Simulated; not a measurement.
# Li_i (8-fold void) in LiF (Fm-3m), charge +1

How does the lattice of LiF (Fm-3m) respond to Li_i (8-fold void) at charge +1, and which states lie at the filling edge? The model is a cell of 54 host atoms with 1 Li put in.

Calculated with an electronic-structure code; plane-wave PAW DFT, PBEsol; relaxation and single points of a defect supercell at fixed charge in a uniform background.

## Step 1: The starting structure

The cell holds 55 atoms: 28 Li and 27 F. Its edges and angles: a = 8.499 Å, b = 8.499 Å, c = 8.499 Å, α = 60.0°, β = 60.0°, γ = 60.0°. It derives from LiF (space group Fm-3m). Nearest the centre at fractional (0.083, 0.750, 0.750): Li55 at 0.00 Å, Li17 at 1.73 Å, F54 at 1.73 Å, F16 at 1.73 Å, F12 at 1.73 Å, Li5 at 1.73 Å, Li13 at 1.73 Å, Li35 at 1.73 Å. The cell carries charge +1.

Coordinates:

```xyz
55
Lattice="0.0000 6.0099 6.0099 6.0099 0.0000 6.0099 6.0099 6.0099 0.0000" Properties=species:S:1:pos:R:3 pbc="T T T"
Li    0.0000    0.0000    0.0000
F     2.0033    2.0033    2.0033
Li    2.0033    2.0033    0.0000
F     4.0066    4.0066    2.0033
Li    4.0066    4.0066    0.0000
F     6.0099    6.0099    2.0033
Li    2.0033    0.0000    2.0033
F     4.0066    2.0033    4.0066
Li    4.0066    2.0033    2.0033
F     6.0099    4.0066    4.0066
Li    6.0099    4.0066    2.0033
F     8.0132    6.0099    4.0066
Li    4.0066    0.0000    4.0066
F     6.0099    2.0033    6.0099
Li    6.0099    2.0033    4.0066
F     8.0132    4.0066    6.0099
Li    8.0132    4.0066    4.0066
F    10.0165    6.0099    6.0099
Li    0.0000    2.0033    2.0033
F     2.0033    4.0066    4.0066
Li    2.0033    4.0066    2.0033
F     4.0066    6.0099    4.0066
Li    4.0066    6.0099    2.0033
F     6.0099    8.0132    4.0066
Li    2.0033    2.0033    4.0066
F     4.0066    4.0066    6.0099
Li    4.0066    4.0066    4.0066
F     6.0099    6.0099    6.0099
Li    6.0099    6.0099    4.0066
F     8.0132    8.0132    6.0099
Li    4.0066    2.0033    6.0099
F     6.0099    4.0066    8.0132
Li    6.0099    4.0066    6.0099
F     8.0132    6.0099    8.0132
Li    8.0132    6.0099    6.0099
F    10.0165    8.0132    8.0132
Li    0.0000    4.0066    4.0066
F     2.0033    6.0099    6.0099
Li    2.0033    6.0099    4.0066
F     4.0066    8.0132    6.0099
Li    4.0066    8.0132    4.0066
F     6.0099   10.0165    6.0099
Li    2.0033    4.0066    6.0099
F     4.0066    6.0099    8.0132
Li    4.0066    6.0099    6.0099
F     6.0099    8.0132    8.0132
Li    6.0099    8.0132    6.0099
F     8.0132   10.0165    8.0132
Li    4.0066    4.0066    8.0132
F     6.0099    6.0099   10.0165
Li    6.0099    6.0099    8.0132
F     8.0132    8.0132   10.0165
Li    8.0132    8.0132    8.0132
F    10.0165   10.0165   10.0165
Li    9.0148    5.0082    5.0082
```

The host's dielectric constants go in as inputs: 2.09 for the electrons alone, 9.46 with the ions, from a response run on this crystal (DFPT, PBEsol) at that run's own cell.

The cell's shortest repeat is 8.5 Å.

## Step 2: Geometry, PBEsol

Random displacements of about 0.05 Å break the site symmetry at the start, so that the relaxation can reach a distorted minimum if there is one. Forces are taken at one point at (¼, ¼, ¼). The cell holds 1 electron fewer than the neutral one, with a uniform background that keeps it neutral on the whole.

qp1.relax/input.yaml reads:

```yaml
crystal:
  lattice:
    - [0.0, 2.00329385, 2.00329385]
    - [2.00329385, 0.0, 2.00329385]
    - [2.00329385, 2.00329385, 0.0]
  atoms:
    - { symbol: Li, position: [0.0, 0.0, 0.0] }
    - { symbol: F, position: [0.5, 0.5, 0.5] }
  supercell: [3, 3, 3]
  defects: [{ interstitial: { symbol: Li, position: [0.083333, 0.75, 0.75] } }]
total_charge: 1
basis:
  ecutwfc: 420
  xc_grid: 2
hamiltonian:
  xc: pbesol
  pseudopotentials: { kind: paw, paw: { folder: soft_1 }, xc_functional: pbe }
kpoints:
  mp_grid: { grid: [1, 1, 1], shift: [0.25, 0.25, 0.25] }
scf:
  occupations: { method: fixed }
  max_iter: 100
output:
  forces: true
  charged_corrections: { epsilon: 2.09, static_epsilon: 9.46 }
relax:
  f_tol: 0.02
  max_steps: 80
  random_displacement: { amplitude: 0.05, seed: 2154 }
checkpoint:
  write: "../qp1.relax.run"
  compress: false
  write_wavefunctions: true
  write_every: 100000
```

The run is started by

```
$ dft run input.yaml --threads 4 --pin off --max-ram 7536MiB --backend cpu --events-out ev --progress --plain --runs-dir out
```

Numbers of over 12 decimals in the logs are rounded to 6 here.

Log:

```text
[... repeated set-up lines and file paths are left out, and long positions are rounded to six places ...]
Engine: dft, x86_64-unknown-linux-gnu
Pseudopotentials: kind: paw
Pseudopotential: Li, paw, valence charge 3, recommended cutoff 420 eV (normal), soft_1/Li.paw
Pseudopotential: F, paw, valence charge 7, recommended cutoff 420 eV (normal), soft_1/F.paw
Functional definition: PBEsol
  exchange = pbesol_x
  correlation = pbesol_c
Crystal: 55 atoms, lattice volume = 434.138 Å³
Basis set: ecut = 420 eV, 8441 PW (Γ), exchange–correlation on 120×120×120 points (8 copies of the dense FFT grid, shifted against one another)
Bands: 191, of which v1, the nominal top of the filled ones, is band 136 counted from 1 (135 counted from 0)
Symmetry: 1 space group operations
k-points: 1
Non-local potential: Li, projectors of the file, l = 0: 3, l = 1: 2, l = 2: 1
Non-local potential: F, projectors of the file, l = 0: 2, l = 1: 2, l = 2: 1
PAW form: soft (Blöchl's): semilocal exchange-correlation on the pseudo side does not see the compensation charge
PAW frozen core: F, regenerated for the run's functional, and the local potential with it (the file was generated under x = pbe(κ = 0.804, μ = 0.219515), c = pbe(β = 0.066725))
PAW one-centre angular grid: Li, 110 points (default); XC on 64 Gauss nodes
PAW one-centre angular grid: F, 110 points (default); XC on 64 Gauss nodes
Initial density: superposition of atomic densities (chi_scale 0.1, normalization cell, long waves kept (reshape's long-wave potential 0.26 eV rms))
Initial wavefunctions: pseudopotential atomic-orbital guess
Functional: x = pbesol(κ = 0.804, μ = 0.123457), c = pbesol(β = 0.046)
SCF iter   1: F=—  HF=-27380.737919 eV  |F-HF|=—  |Δ(HF+E_count)|=         —  Δρ=6.43e-2  dr2=1.11e1  ethr=3.10e-3  ⟨swp⟩=4.0  Hψ=661  notcnv=0  defer=51
preconditioner: auto → Resta (q_TF=auto, 2.524 Å⁻¹)  ε∞=2.8  [insulator: Δε(μ)=7.725 eV  Ē_g=19.617 eV  n_scr=112 (ndim 8)  ℏωp=26.2 eV  f_vac=0.000  ε∞_Penn≈2.8]
SCF iter   2: F=—  HF=-27381.840368 eV  |F-HF|=—  |Δ(HF+E_count)|=    1.10e0  Δρ=3.56e-2  dr2=3.27e0  ethr=3.10e-3  ⟨swp⟩=2.0  Hψ=283  notcnv=0  defer=49
SCF iter   3: F=—  HF=-27382.685157 eV  |F-HF|=—  |Δ(HF+E_count)|=   8.45e-1  Δρ=1.63e-2  dr2=6.28e-1  ethr=1.20e-3  ⟨swp⟩=3.0  Hψ=260  notcnv=0  defer=53
SCF iter   4: F=—  HF=-27382.570497 eV  |F-HF|=—  |Δ(HF+E_count)|=   1.15e-1  Δρ=2.13e-3  dr2=1.02e-2  ethr=2.31e-4  ⟨swp⟩=2.0  Hψ=282  notcnv=0  defer=53
SCF iter   5: F=—  HF=-27382.585399 eV  |F-HF|=—  |Δ(HF+E_count)|=   1.49e-2  Δρ=4.44e-4  dr2=5.06e-4  ethr=3.75e-6  ⟨swp⟩=2.0  Hψ=283  notcnv=0  defer=53
SCF iter   6: F=—  HF=-27382.585930 eV  |F-HF|=—  |Δ(HF+E_count)|=   5.32e-4  Δρ=2.62e-4  dr2=1.60e-4  ethr=1.86e-7  ⟨swp⟩=2.0  Hψ=252  notcnv=0  defer=52
SCF iter   7: F=-27382.585911 eV  HF=-27382.585904 eV  |F-HF|=6.23e-6  |Δ(HF+E_count)|=   2.62e-5  Δρ=3.68e-5  dr2=2.93e-6  ethr=3.68e-9  ⟨swp⟩=2.0  Hψ=580  notcnv=0
SCF 1 converged in 7 iterations: F = -27382.585911 eV  dr2 = 2.93e-6
  greatest PAW one-centre occupation: 1.001 electrons in one spin orbital (limit 2), on the Li atom at site 54 (counted from 0), in its partial waves of l = 0
relax step   1: F+E_penalty+E_count = -27382.58591051 eV  Δ(F+E_penalty+E_count) = +0.000e0 eV  max|allowed force component| = 2.082e0 eV/Å  Δτ_max = 0.0000 Å  (7 SCF iters, dr2 threshold 1.00e-5 eV, accepted)
[... the SCF cycles and remarks between the steps are left out from here to the last step ...]
relax step   2: F+E_penalty+E_count = -27383.81879523 eV  Δ(F+E_penalty+E_count) = -1.233e0 eV  max|allowed force component| = 1.504e0 eV/Å  Δτ_max = 0.0837 Å  (5 SCF iters, dr2 threshold 1.00e-4 eV, accepted)
relax step   3: F+E_penalty+E_count = -27385.03727997 eV  Δ(F+E_penalty+E_count) = -1.218e0 eV  max|allowed force component| = 5.059e-1 eV/Å  Δτ_max = 0.2000 Å  (6 SCF iters, dr2 threshold 1.00e-4 eV, accepted)
relax step   4: F+E_penalty+E_count = -27385.22862718 eV  Δ(F+E_penalty+E_count) = -1.913e-1 eV  max|allowed force component| = 2.049e-2 eV/Å  Δτ_max = 0.1295 Å  (6 SCF iters, dr2 threshold 2.90e-5 eV, accepted)
relax step   5: F+E_penalty+E_count = -27385.22862861 eV  Δ(F+E_penalty+E_count) = -1.429e-6 eV  max|allowed force component| = 2.071e-2 eV/Å  Δτ_max = 0.0000 Å  (4 SCF iters, accepted)
SCF iter   1: F=—  HF=-27385.228644 eV  |F-HF|=—  |Δ(HF+E_count)|=         —  Δρ=6.37e-4  dr2=7.48e-4  ethr=4.10e-6  ⟨swp⟩=4.0  Hψ=334  notcnv=0  defer=53
SCF iter   2: F=—  HF=-27385.228848 eV  |F-HF|=—  |Δ(HF+E_count)|=   2.04e-4  Δρ=3.35e-4  dr2=2.19e-4  ethr=2.75e-7  ⟨swp⟩=1.0  Hψ=199  notcnv=0  defer=51
SCF iter   3: F=—  HF=-27385.228972 eV  |F-HF|=—  |Δ(HF+E_count)|=   1.24e-4  Δρ=1.21e-4  dr2=3.72e-5  ethr=8.04e-8  ⟨swp⟩=2.0  Hψ=271  notcnv=0  defer=46
SCF iter   4: F=—  HF=-27385.229141 eV  |F-HF|=—  |Δ(HF+E_count)|=   1.70e-4  Δρ=1.84e-5  dr2=7.47e-7  ethr=1.37e-8  ⟨swp⟩=2.0  Hψ=251  notcnv=0  defer=46
SCF iter   5: F=-27385.229142 eV  HF=-27385.229142 eV  |F-HF|=2.53e-8  |Δ(HF+E_count)|=   6.29e-7  Δρ=5.17e-6  dr2=6.62e-8  ethr=3.68e-11  ⟨swp⟩=4.0  Hψ=487  notcnv=0
SCF 6 converged in 5 iterations: F = -27385.229142 eV  dr2 = 6.62e-8
relax step   6: F+E_penalty+E_count = -27385.22914189 eV  Δ(F+E_penalty+E_count) = -5.133e-4 eV  max|allowed force component| = 6.544e-3 eV/Å  Δτ_max = 0.0092 Å  (5 SCF iters, accepted)
NSCF: frozen V_eff on 1 k-points
the band table was solved once a step of the walk had ended and its energy, with any forces and stress, was formed, with the checks that follow a solve (913 applications of the Hamiltonian). They found nothing against the state; [...]
SCF converged after 5 iterations
Free energy (F): -27385.229142 eV
Harris-Foulkes:  -27385.229142 eV  (|F-HF|=2.53e-8)
Internal energy: -27385.229142 eV  (E = F + TS)
E sigma→0 (E₀):  -27385.229142 eV
Fermi energy:    1.126245 eV
--- Per-component energies (eV) ---
  E_band       = -3190.622577
  E_kinetic    = 5839.746356
  E_local      = -17555.267100  (includes V_loc(G=0)·N_el)
  E_nonlocal   = 1821.602889
  E_hartree    = 6066.864221
  E_xc         = -2321.890315
  E_vxc        = -2999.636126  (∫ρ·V_xc dr)
  E_paw        = -5987.904809  (= ΣΔE_a)
  E_vpaw       = -2430.800688  (= ΣTr[D̂ρ^β])
  E_aug_tail   = 0.026522  (compensation charges beyond the density's cutoff)
  E_ewald      = -15249.552857
  E_core_change = 1.145952  (= ΣΔE_core)
  E_smearing   = -0.000000  (= −TS)
  E_closure    = -0.000000  (closes the sum)
  E_deformation_potential = 16.159297  (in the stress; not in F)
  Σ components = -27385.229142   (vs F -27385.229142, Δ=0.00e0)
--- Forces (eV/Å), atoms counted from 1 ---
  atom   1  Li     0.00071832    -0.00016433     0.00036323
  atom   2  F     -0.00002282    -0.00003272     0.00008634
  [... 2 atoms left out ...]
  atom   5  Li    -0.00044631     0.00029851    -0.00015824
  [... 6 atoms left out ...]
  atom  12  F     -0.00282840     0.00156916    -0.00300575
  atom  13  Li    -0.00012533    -0.00023593    -0.00001162
  [... 2 atoms left out ...]
  atom  16  F     -0.00361139    -0.00170455     0.00235141
  atom  17  Li    -0.00046292    -0.00055668    -0.00032582
  atom  18  F     -0.00350562    -0.00282000    -0.00188060
  [... 16 atoms left out ...]
  atom  35  Li     0.00037897    -0.00049651    -0.00011674
  [... 12 atoms left out ...]
  atom  48  F      0.00027762    -0.00034085    -0.00021422
  [... 5 atoms left out ...]
  atom  54  F     -0.00102570     0.00102794     0.00051758
  atom  55  Li     0.00654495     0.00210264     0.00325567
  max |Σ_I F_I| component: 5.86e-5 eV/Å
--- Charged-cell corrections in eV (Makov–Payne, q = +1.000 e, ε = 9.460) ---
  F (periodic)     = -27385.229142  (uncorrected; the corrections below are reported, never added to it)
  E_corr1          = +0.290309  (monopole, q²α_M/2εL)
  F Makov-Payne    = -27384.938833  (F + E_corr1; no measured alignment; for a localised charge, not one spread in a band: unchecked)
  no potential alignment in this run, which stands beside a crystal: run the host's input off dft write-host-input, and read the two finished runs by dft place-levels (neither reads a slab, a wire or a sheet, whose cell leaves a vacuum)
--- Band table (eV) ---
  k-point 0: bands = ["-39.5932", "-39.3793", "-39.3719", "-39.3716", [... 183 left out ...] "18.4442", "18.4898", "18.4903", "18.9945"]
--- Relaxed structure (6 steps of the walk, 6 accepted, 0 SCFs on fresh bases) ---
  F+E_penalty+E_count = -27385.22914189 eV   max|allowed force component| = 6.544e-3 eV/Å
  atoms:
    - { symbol: Li, position: [-0.001352, 0.002399, 0.003053] }
    - { symbol: F, position: [0.165543, 0.167195, 0.167830] }
    [... 2 atoms left out ...]
    - { symbol: Li, position: [-0.018093, 0.052773, 0.649951] }
    [... 6 atoms left out ...]
    - { symbol: F, position: [0.165906, 0.500555, 0.833996] }
    - { symbol: Li, position: [-0.018078, 0.649364, 0.053420] }
    [... 2 atoms left out ...]
    - { symbol: F, position: [0.165754, 0.833423, 0.501231] }
    - { symbol: Li, position: [-0.018556, 0.648936, 0.649513] }
    - { symbol: F, position: [0.165584, 0.833147, 0.833873] }
    [... 16 atoms left out ...]
    - { symbol: Li, position: [0.385228, 0.649343, 0.650029] }
    [... 12 atoms left out ...]
    - { symbol: F, position: [0.831266, 0.498711, 0.834323] }
    [... 5 atoms left out ...]
    - { symbol: F, position: [0.832881, 0.833422, 0.834024] }
    - { symbol: Li, position: [0.082253, 0.749832, 0.750524] }
```

Wall time 19 s (4 threads of Intel Xeon Platinum 8375C at 2.90GHz (Ice Lake), shared host); peak memory 0.87 GiB.

Step by step:

| step | energy less that of the first step (eV) | largest force component (eV/Å) |
| --- | --- | --- |
| 1 | 0.0000 | 2.0824 |
| 2 | -1.2329 | 1.5043 |
| 3 | -2.4514 | 0.5059 |
| 4 | -2.6427 | 0.0205 |
| 5 | -2.6427 | 0.0207 |
| 6 | -2.6432 | 0.0065 |

The atoms that moved most (Å, from the sites as typed, ahead of the random displacement, the mean shift of all atoms taken out):

| atom | dx | dy | dz | length |
| --- | --- | --- | --- | --- |
| Li17 | -0.215 | -0.215 | -0.215 | 0.372 |
| Li13 | 0.212 | 0.212 | -0.209 | 0.366 |
| Li5 | 0.212 | -0.209 | 0.212 | 0.365 |
| Li35 | -0.209 | 0.212 | 0.211 | 0.365 |
| Li25 | -0.010 | 0.028 | -0.010 | 0.031 |
| Li23 | 0.010 | 0.010 | 0.028 | 0.031 |
| Li37 | 0.028 | -0.010 | -0.010 | 0.031 |
| Li21 | -0.010 | -0.010 | 0.028 | 0.031 |

The largest force component ends at 0.0065 eV/Å, within the tolerance of 0.02 eV/Å. The energy fell by 2.64 eV, counted from the randomly displaced start.

Neighbours of Li55 at the end:

| atom | distance (Å) |
| --- | --- |
| F12 | 1.730 |
| F16 | 1.730 |
| F54 | 1.731 |
| F18 | 1.735 |
| Li17 | 2.101 |
| Li13 | 2.102 |
| Li5 | 2.102 |
| Li35 | 2.103 |

(Part 1 of 2 ends here.)

[Logs are printed without paths, hosts, clocks, repeated set-up lines and the standing remarks that a program may print on its own settings, such as how far it seeks lower states.]

[Hosts, paths, dates, database ids (printed as entryN), source tags and the programs' standing remarks are cut or masked in the printed files.]

[A defect's name tells the site on which it was built; relaxed atoms can leave that site.]

[For some hosts the program warned that the k-mesh of the response run may be too coarse for force constants and the static dielectric constant; such warnings are not shown here.]
